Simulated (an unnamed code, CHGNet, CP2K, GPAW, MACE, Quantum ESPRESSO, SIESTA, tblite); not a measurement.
## CP2K on LaSb (Fm-3m) (64 atoms): settings against a plane-wave reference

Wanted: CP2K inputs and outputs for LaSb (Fm-3m) (64 atoms), checked against a plane-wave reference.

Program: CP2K 2026.2. Level of theory: the method is named at each step. Results are calculated unless marked as measured.

**1. The starting structure**

The cell holds 64 atoms: 32 La and 32 Sb. Its edges and angles: a = 12.980 Å, b = 12.980 Å, c = 12.980 Å, α = 90.0°, β = 90.0°, γ = 90.0°. It derives from LaSb (Fm-3m), repeated 2×2×2. LaSb, space group Fm-3m, structure from the Crystallography Open Database, 2 x 2 x 2 conventional cells; every coordinate displaced by a Gaussian of 0.06 Å. Then every atom was moved at random, 0.05 Å r.m.s. a Cartesian component.

The yardstick, on the same geometry:

```
method                 : Kohn-Sham DFT, PBE, SSSP efficiency 1.3.0 pseudopotentials, plane waves (Quantum ESPRESSO 7.5); sssp-pbe-1.3.0-efficiency, cutoffs 60/480 Ry, Γ point
r.m.s. force component : 0.445 eV/Å
longest force          : 1.721 eV/Å
pressure               : 2.258 GPa
time                   : 23 min on 4 MPI ranks of Arm Neoverse V1, shared host
CPU time               : 1.6 h
```

**2. PBE, DZVP-MOLOPT-SR, 600/60 Ry, diagonalisation**

Method: Kohn-Sham DFT, PBE, GTH-PBE pseudopotentials, Gaussian and plane waves, DZVP-MOLOPT-SR-GTH, diagonalisation.

input.inp reads:

```
&GLOBAL
  PROJECT cell
  RUN_TYPE ENERGY_FORCE
  PRINT_LEVEL LOW
&END GLOBAL
&FORCE_EVAL
  METHOD QS
  STRESS_TENSOR ANALYTICAL
  &DFT
    BASIS_SET_FILE_NAME BASIS_MOLOPT
    BASIS_SET_FILE_NAME BASIS_MOLOPT_UCL
    POTENTIAL_FILE_NAME GTH_POTENTIALS
    &MGRID
      CUTOFF 600
      REL_CUTOFF 60
      NGRIDS 5
    &END MGRID
    &QS
      EPS_DEFAULT 1.0E-12
    &END QS
    &SCF
      SCF_GUESS ATOMIC
      EPS_SCF 5.0E-06
      MAX_SCF 200
      ADDED_MOS 41
      &DIAGONALIZATION
        ALGORITHM STANDARD
      &END DIAGONALIZATION
      &SMEAR ON
        METHOD FERMI_DIRAC
        ELECTRONIC_TEMPERATURE [K] 580
      &END SMEAR
      &MIXING
        METHOD BROYDEN_MIXING
        ALPHA 0.15
        NBROYDEN 12
      &END MIXING
      &PRINT
        &RESTART OFF
        &END RESTART
      &END PRINT
    &END SCF
    &XC
      &XC_FUNCTIONAL PBE
      &END XC_FUNCTIONAL
    &END XC
    &PRINT
      &MULLIKEN ON
      &END MULLIKEN
      &HIRSHFELD ON
        SHAPE_FUNCTION DENSITY
      &END HIRSHFELD
      &MO ON
        EIGENVALUES T
        OCCUPATION_NUMBERS T
        MO_INDEX_RANGE 245 268
        &EACH
          QS_SCF 0
        &END EACH
        ADD_LAST NUMERIC
      &END MO
    &END PRINT
  &END DFT
  &SUBSYS
    &CELL
      A 12.98000 0.00000 0.00000
      B 0.00000 12.98000 0.00000
      C 0.00000 0.00000 12.98000
    &END CELL
    &TOPOLOGY
      COORD_FILE_NAME structure.xyz
      COORD_FILE_FORMAT XYZ
    &END TOPOLOGY
    &KIND La
      BASIS_SET DZVP-MOLOPT-SR-GTH-q11
      POTENTIAL GTH-PBE-q11
    &END KIND
    &KIND Sb
      BASIS_SET DZVP-MOLOPT-SR-GTH-q5
      POTENTIAL GTH-PBE-q5
    &END KIND
  &END SUBSYS
  &PRINT
    &FORCES ON
    &END FORCES
    &STRESS_TENSOR ON
    &END STRESS_TENSOR
  &END PRINT
&END FORCE_EVAL
```

structure.xyz reads:

```xyz
64

La 0.11280 12.97650 0.00350
La 12.96780 3.18296 3.23682
La 3.30873 12.92237 3.30964
La 3.34910 3.24747 0.07775
Sb 3.25824 0.08541 12.87577
Sb 0.00636 3.21216 12.95845
Sb 0.01973 0.07476 3.25227
Sb 3.20762 3.22358 3.26746
La 12.96170 12.88525 6.40083
La 12.96481 3.37986 9.70333
La 3.26551 12.92717 9.78562
La 3.21696 3.17634 6.42043
Sb 3.40517 12.90887 6.49818
Sb 12.86889 3.28485 6.39330
Sb 12.94651 12.95521 9.77173
Sb 3.22839 3.28225 9.68581
La 12.90848 6.49182 0.14382
La 0.05802 9.80964 3.45151
La 3.31626 6.48027 3.21424
La 3.33093 9.70216 0.01635
Sb 3.13662 6.43977 0.08035
Sb 0.14122 9.73176 0.20236
Sb 12.95586 6.42977 3.10832
Sb 3.27044 9.61831 3.27615
La 0.03141 6.45768 6.36293
La 12.97455 9.64829 9.80626
La 3.22579 6.37617 9.71722
La 3.21683 9.85571 6.54205
Sb 3.34482 6.39486 6.46144
Sb 0.03453 9.67373 6.46729
Sb 12.92471 6.48740 9.83118
Sb 3.24967 9.69256 9.64596
La 6.39745 0.04556 0.04206
La 6.37084 3.19996 3.17283
La 9.73837 0.00532 3.34611
La 9.69684 3.16258 0.13525
Sb 9.69243 12.89524 12.95819
Sb 6.59021 3.21800 12.90056
Sb 6.44769 12.90017 3.30055
Sb 9.61104 3.35260 3.14155
La 6.46326 0.19145 6.45872
La 6.46677 3.36143 9.61130
La 9.68412 0.13979 9.69749
La 9.77031 3.34066 6.63888
Sb 9.83663 0.03193 6.54633
Sb 6.43769 3.14596 6.51103
Sb 6.57424 12.86954 9.72877
Sb 9.77303 3.22060 9.79029
La 6.49260 6.55542 0.10202
La 6.57710 9.79575 3.30367
La 9.76797 6.52518 3.23903
La 9.65193 9.62934 0.06542
Sb 9.90413 6.53971 12.82956
Sb 6.59877 9.66854 12.95183
Sb 6.48779 6.61850 3.32366
Sb 9.78666 9.66608 3.23150
[... 4 atom lines left out ...]
Sb 9.66439 6.57048 6.44509
Sb 6.46365 9.61338 6.52946
Sb 6.28660 6.55853 9.71657
Sb 9.83326 9.73902 9.74616
```

The run is started by

```bash
$ OMP_NUM_THREADS=2 cp2k.psmp -i input.inp > output.txt
```

Numbers of over 12 decimals in the logs are rounded to 6 here.

Output:

```text
CP2K| version string:                                       CP2K version 2026.2
 CP2K| Input file name                                                 input.inp
 GLOBAL| Basis set file name                                        BASIS_MOLOPT
 GLOBAL| Potential file name                                      GTH_POTENTIALS
 GLOBAL| Run type                                                   ENERGY_FORCE
 GLOBAL| Total number of message passing processes                             1
 GLOBAL| Number of threads for this process                                    2
 TOTAL NUMBERS AND MAXIMUM NUMBERS
  Total number of            - Atomic kinds:                                   2
                             - Atoms:                                         64
                             - Shell sets:                                    64
                             - Shells:                                       416
                             - Primitive Cartesian functions:                384
                             - Cartesian basis functions:                   1440
                             - Spherical basis functions:                   1248
  Maximum angular momentum of- Orbital basis functions:                        3
                             - Local part of the GTH pseudopotential:          2
                             - Non-local part of the GTH pseudopotential:      4
 SCF PARAMETERS         Density guess:                                    ATOMIC
                        max_scf:                                             200
                        eps_scf:                                        5.00E-06
                        added MOs                                        41    0
                        Mixing method:                            BROYDEN_MIXING
                                                charge density mixing in g-space
                        Smear method:                                FERMI_DIRAC
                        Electronic temperature [K]:                        580.0
                        Electronic temperature [a.u.]:                  1.84E-03
                        Accuracy threshold:                             1.00E-10
 Extrapolation method: initial_guess
 Number of electrons:                                                        512
 Number of occupied orbitals:                                                256
 Number of molecular orbitals:                                               297
 Number of orbital functions:                                               1248
 Number of independent orbital functions:                                   1248
 SCF WAVEFUNCTION OPTIMIZATION
  Step     Update method      Convergence         Total energy    Change
     1 NoMix/Diag. 0.15E+00     1.25749702     -1201.6470127196 -1.20E+03
     2 Broy./Diag. 0.15E+00     0.02194210     -1194.1849818153  7.46E+00
     3 Broy./Diag. 0.15E+00     0.06832573     -1193.4745541423  7.10E-01
     4 Broy./Diag. 0.15E+00     0.01813286     -1192.8519699033  6.23E-01
[...]
13 Broy./Diag. 0.15E+00     0.00002402     -1193.1298119114 -4.45E-04
    14 Broy./Diag. 0.15E+00     0.00000298     -1193.1302886777 -4.77E-04
  *** SCF run converged in    14 steps ***
  Electronic density on regular grids:       -511.9999999999        0.0000000001
  Core density on regular grids:              511.9999999989       -0.0000000011
  Total charge density on r-space grids:       -0.0000000010
  Total charge density g-space grids:          -0.0000000010
  Overlap energy of the core charge distribution:               1.3447e-10
  Self energy of the core charge distribution:              -2424.129513
  Core Hamiltonian energy:                                    482.566232
  Hartree energy:                                             933.773430
  Exchange-correlation energy:                               -185.336305
  Electronic entropic energy:                                  -0.00413281
  Fermi energy:                                                 0.244770
  Total energy:                                             -1193.130289
  Total energy (extrapolated to T->0):                      -1193.128222
 MO| EIGENVALUES AND OCCUPATION NUMBERS
 MO|
 MO|  Index      Eigenvalue [a.u.]        Eigenvalue [eV]             Occupation
 MO|    245               0.232499               6.326608               1.997495
 MO|    246               0.233021               6.340835               1.996671
 MO|    247               0.233189               6.345393               1.996354
[...]
MO|    267               0.285726               7.775005               0.000000
 MO|    268               0.285834               7.777926               0.000000
 MO| Sum:                                                             512.000000
 MO| E(Fermi):            0.244770 a.u.          6.660541 eV
 !-----------------------------------------------------------------------------!
                     Mulliken Population Analysis
 #  Atom  Element  Kind  Atomic population                           Net charge
       1     La       1         11.280053                             -0.280053
       2     La       1         11.352508                             -0.352508
       3     La       1         11.228920                             -0.228920
[...]
63     Sb       2          4.669229                              0.330771
      64     Sb       2          4.783437                              0.216563
 # Total charge                            512.000000                 -0.000000
 !-----------------------------------------------------------------------------!
 !-----------------------------------------------------------------------------!
                           Hirshfeld Charges
  #Atom  Element  Kind  Ref Charge     Population                    Net charge
      1       La     1      11.000         10.843                         0.157
      2       La     1      11.000         10.847                         0.153
      3       La     1      11.000         10.822                         0.178
[...]
63       Sb     2       5.000          5.166                        -0.166
     64       Sb     2       5.000          5.149                        -0.149
  Total Charge                                                            0.001
 !-----------------------------------------------------------------------------!
 ENERGY| Total FORCE_EVAL ( QS ) energy [hartree]          -1193.130827
 FORCES| Atomic forces [hartree/bohr]
 FORCES|   Atom     x               y               z               |f|
 FORCES|      1 -1.61248124E-02 -2.13779775E-03  8.54386879E-04   1.62883311E-02
 FORCES|      2 -2.87234867E-03  8.14270511E-03 -2.59711632E-03   9.01659839E-03
 FORCES|      3 -7.16118631E-03 -1.77562377E-03 -8.01231304E-03   1.08918589E-02
[...]
FORCES|     63  1.43426443E-02 -5.54851380E-03  7.82909122E-03   1.72566543E-02
 FORCES|     64 -5.42311066E-03  1.49407014E-03 -5.86125845E-03   8.12383687E-03
 FORCES| Sum     2.73474104E-07 -3.93789776E-06 -2.40520438E-07
 FORCES| Total atomic force                                       3.95470314E-06
 STRESS| Analytical stress tensor [bar]
 STRESS|                        x                   y                   z
 STRESS|      x        2.65437108658E+04   3.94597447901E+02   1.95604541854E+02
 STRESS|      y        3.94597447901E+02   2.72073601789E+04   2.67994703236E+02
 STRESS|      z        1.95604541854E+02   2.67994703236E+02   2.71641480590E+04
 STRESS| 1/3 Trace                                             2.69717397012E+04
```

Banners, paths, timers and routine set-up lines are dropped from the logs unmarked, and long logs keep their key lines alone; longer cuts are marked.

Against the reference:

```yaml
r_m_s_force_component: 0.4541 eV/Å
r_m_s_difference_of_force_components: 23.34 meV/Å
longest_difference_of_force_vectors: 68.67 meV/Å
force_difference_over_r_m_s_force: 5.245 %
slope_of_forces_against_the_reference_s: 1.019
correlation_of_force_components: 0.9989
pressure: 2.697 GPa
pressure_difference: 0.4395 GPa
```

Length of the force difference by element (eV/Å):

```csv
element,atoms,mean,most
La,32,0.033,0.064
Sb,32,0.042,0.069
```

Local excerpt of 9 atoms (numbers count through the whole input) about La41, which bears the longest force; x, y, z are measured from there.

```csv
atom,x,y,z,distance (Å),bonds,Hirshfeld charge (e),Fx,Fy,Fz (eV/Å)
La41,0.00,0.00,0.00,0.00,6,0.14,0.77,-1.54,0.21
Sb46,-0.03,2.95,0.05,2.96,6,-0.17,0.26,1.06,-0.53
Sb13,-3.06,-0.26,0.04,3.07,6,-0.17,-0.74,0.62,0.18
Sb39,-0.02,-0.27,-3.16,3.17,6,-0.18,0.47,0.48,-0.19
Sb47,0.11,-0.30,3.27,3.29,6,-0.15,-0.60,0.30,0.08
Sb45,3.37,-0.16,0.09,3.38,6,-0.17,-0.50,-0.13,-0.30
Sb62,0.00,-3.56,0.07,3.56,6,-0.14,0.26,0.34,0.11
La12,-3.25,2.98,-0.04,4.41,6,0.16,-0.33,0.08,0.53
La34,-0.09,3.01,-3.29,4.46,6,0.18,0.55,0.43,0.26
```

Forces lie 5.2 % from the reference's.

**3. PBE, TZVP-MOLOPT (SR for La, Sb), 600/60 Ry, diagonalisation**

Method: Kohn-Sham DFT, PBE, GTH-PBE pseudopotentials, Gaussian and plane waves, TZVP-MOLOPT-GTH, diagonalisation.

input.inp, as its differences from that of step 2:

```diff
@@ -69,8 +69,31 @@
     &END CELL
-    &TOPOLOGY
-      COORD_FILE_NAME structure.xyz
-      COORD_FILE_FORMAT XYZ
-    &END TOPOLOGY
+    &COORD
+      La 0.11280 12.97650 0.00350
+      La 12.96780 3.18296 3.23682
+      La 3.30873 12.92237 3.30964
+      La 3.34910 3.24747 0.07775
+      Sb 3.25824 0.08541 12.87577
+      Sb 0.00636 3.21216 12.95845
+      Sb 0.01973 0.07476 3.25227
+      Sb 3.20762 3.22358 3.26746
+      La 12.96170 12.88525 6.40083
+      La 12.96481 3.37986 9.70333
+      La 3.26551 12.92717 9.78562
+      La 3.21696 3.17634 6.42043
+      Sb 3.40517 12.90887 6.49818
+      Sb 12.86889 3.28485 6.39330
+      Sb 12.94651 12.95521 9.77173
+      Sb 3.22839 3.28225 9.68581
+      La 12.90848 6.49182 0.14382
+      La 0.05802 9.80964 3.45151
+      La 3.31626 6.48027 3.21424
+      La 3.33093 9.70216 0.01635
+[... 40 atom lines left out ...]
+      Sb 9.66439 6.57048 6.44509
+      Sb 6.46365 9.61338 6.52946
+      Sb 6.28660 6.55853 9.71657
+      Sb 9.83326 9.73902 9.74616
+    &END COORD
     &KIND La
-      BASIS_SET DZVP-MOLOPT-SR-GTH-q11
+      BASIS_SET TZVP-MOLOPT-SR-GTH-q11
       POTENTIAL GTH-PBE-q11
@@ -78,3 +101,3 @@
     &KIND Sb
-      BASIS_SET DZVP-MOLOPT-SR-GTH-q5
+      BASIS_SET TZVP-MOLOPT-SR-GTH-q5
       POTENTIAL GTH-PBE-q5
```

The run is started by

```bash
$ OMP_NUM_THREADS=1 mpirun -np 4 cp2k.psmp -i input.inp > output.txt
```

Output:

```text
CP2K| version string:                                       CP2K version 2026.2
 CP2K| Input file name                                                 input.inp
 GLOBAL| Basis set file name                                        BASIS_MOLOPT
 GLOBAL| Potential file name                                      GTH_POTENTIALS
 GLOBAL| Run type                                                   ENERGY_FORCE
 GLOBAL| Total number of message passing processes                             4
 GLOBAL| Number of threads for this process                                    1
[... lines left out ...]
                        Smear method:                                FERMI_DIRAC
[... lines left out ...]
 Number of electrons:                                                        512
[... lines left out ...]
  Step     Update method    Convergence         Total energy    Change
[... lines left out ...]
  *** SCF run converged in    16 steps ***
[... lines left out ...]
  Fermi energy:                                                 0.244392
  Total energy:                                             -1193.171201
  Total energy (extrapolated to T->0):                      -1193.169077
[... lines left out ...]
 MO| E(Fermi):            0.244392 a.u.          6.650256 eV
[... lines left out ...]
     64       Sb     2       5.000          5.154                        -0.154
  Total Charge                                                            0.001
 !-----------------------------------------------------------------------------!
 ENERGY| Total FORCE_EVAL ( QS ) energy [hartree]          -1193.171255
 FORCES| Atomic forces [hartree/bohr]
 FORCES|   Atom     x               y               z               |f|
 FORCES|      1 -1.60629611E-02 -2.11652925E-03  8.47640031E-04   1.62239609E-02
 FORCES|      2 -2.84754745E-03  8.08258220E-03 -2.56330484E-03   8.94467401E-03
 FORCES|      3 -7.14552268E-03 -1.71681265E-03 -8.00522370E-03   1.08669014E-02
[...]
FORCES|     63  1.43518332E-02 -5.61076903E-03  7.73132442E-03   1.72403370E-02
 FORCES|     64 -5.46614041E-03  1.49805101E-03 -5.81865420E-03   8.12278182E-03
 FORCES| Sum    -2.42235216E-06 -4.50198851E-06 -3.75820777E-06
 FORCES| Total atomic force                                       6.34506234E-06
 STRESS| Analytical stress tensor [bar]
 STRESS|                        x                   y                   z
 STRESS|      x        2.67850304786E+04   3.95051298341E+02   2.01232942636E+02
 STRESS|      y        3.95051298341E+02   2.74594867245E+04   2.65912406337E+02
 STRESS|      z        2.01232942636E+02   2.65912406337E+02   2.74087395958E+04
 STRESS| 1/3 Trace                                             2.72177522663E+04
```

Numbers from this run, and their distance from the reference:

```yaml
r_m_s_force_component: 0.4527 eV/Å
r_m_s_difference_of_force_components: 22.53 meV/Å
longest_difference_of_force_vectors: 68.15 meV/Å
force_difference_over_r_m_s_force: 5.064 %
slope_of_forces_against_the_reference_s: 1.016
correlation_of_force_components: 0.9989
pressure: 2.722 GPa
pressure_difference: 0.4641 GPa
```

Against the first run (5.2 %), the force difference from the reference is 5.1 %, with 1664 basis functions against 1248.

[end of part 1 of 3]

[Also dropped from logs without a mark: logging warnings of Python, and SIESTA's first energy breakdown and zero terms.]

[Logs are printed without paths, hosts, clocks, repeated set-up lines and the standing remarks that a program may print on its own settings, such as how far it seeks lower states.]

[Hosts, paths, dates, database ids (printed as entryN), source tags and the programs' standing remarks are cut or masked in the printed files.]
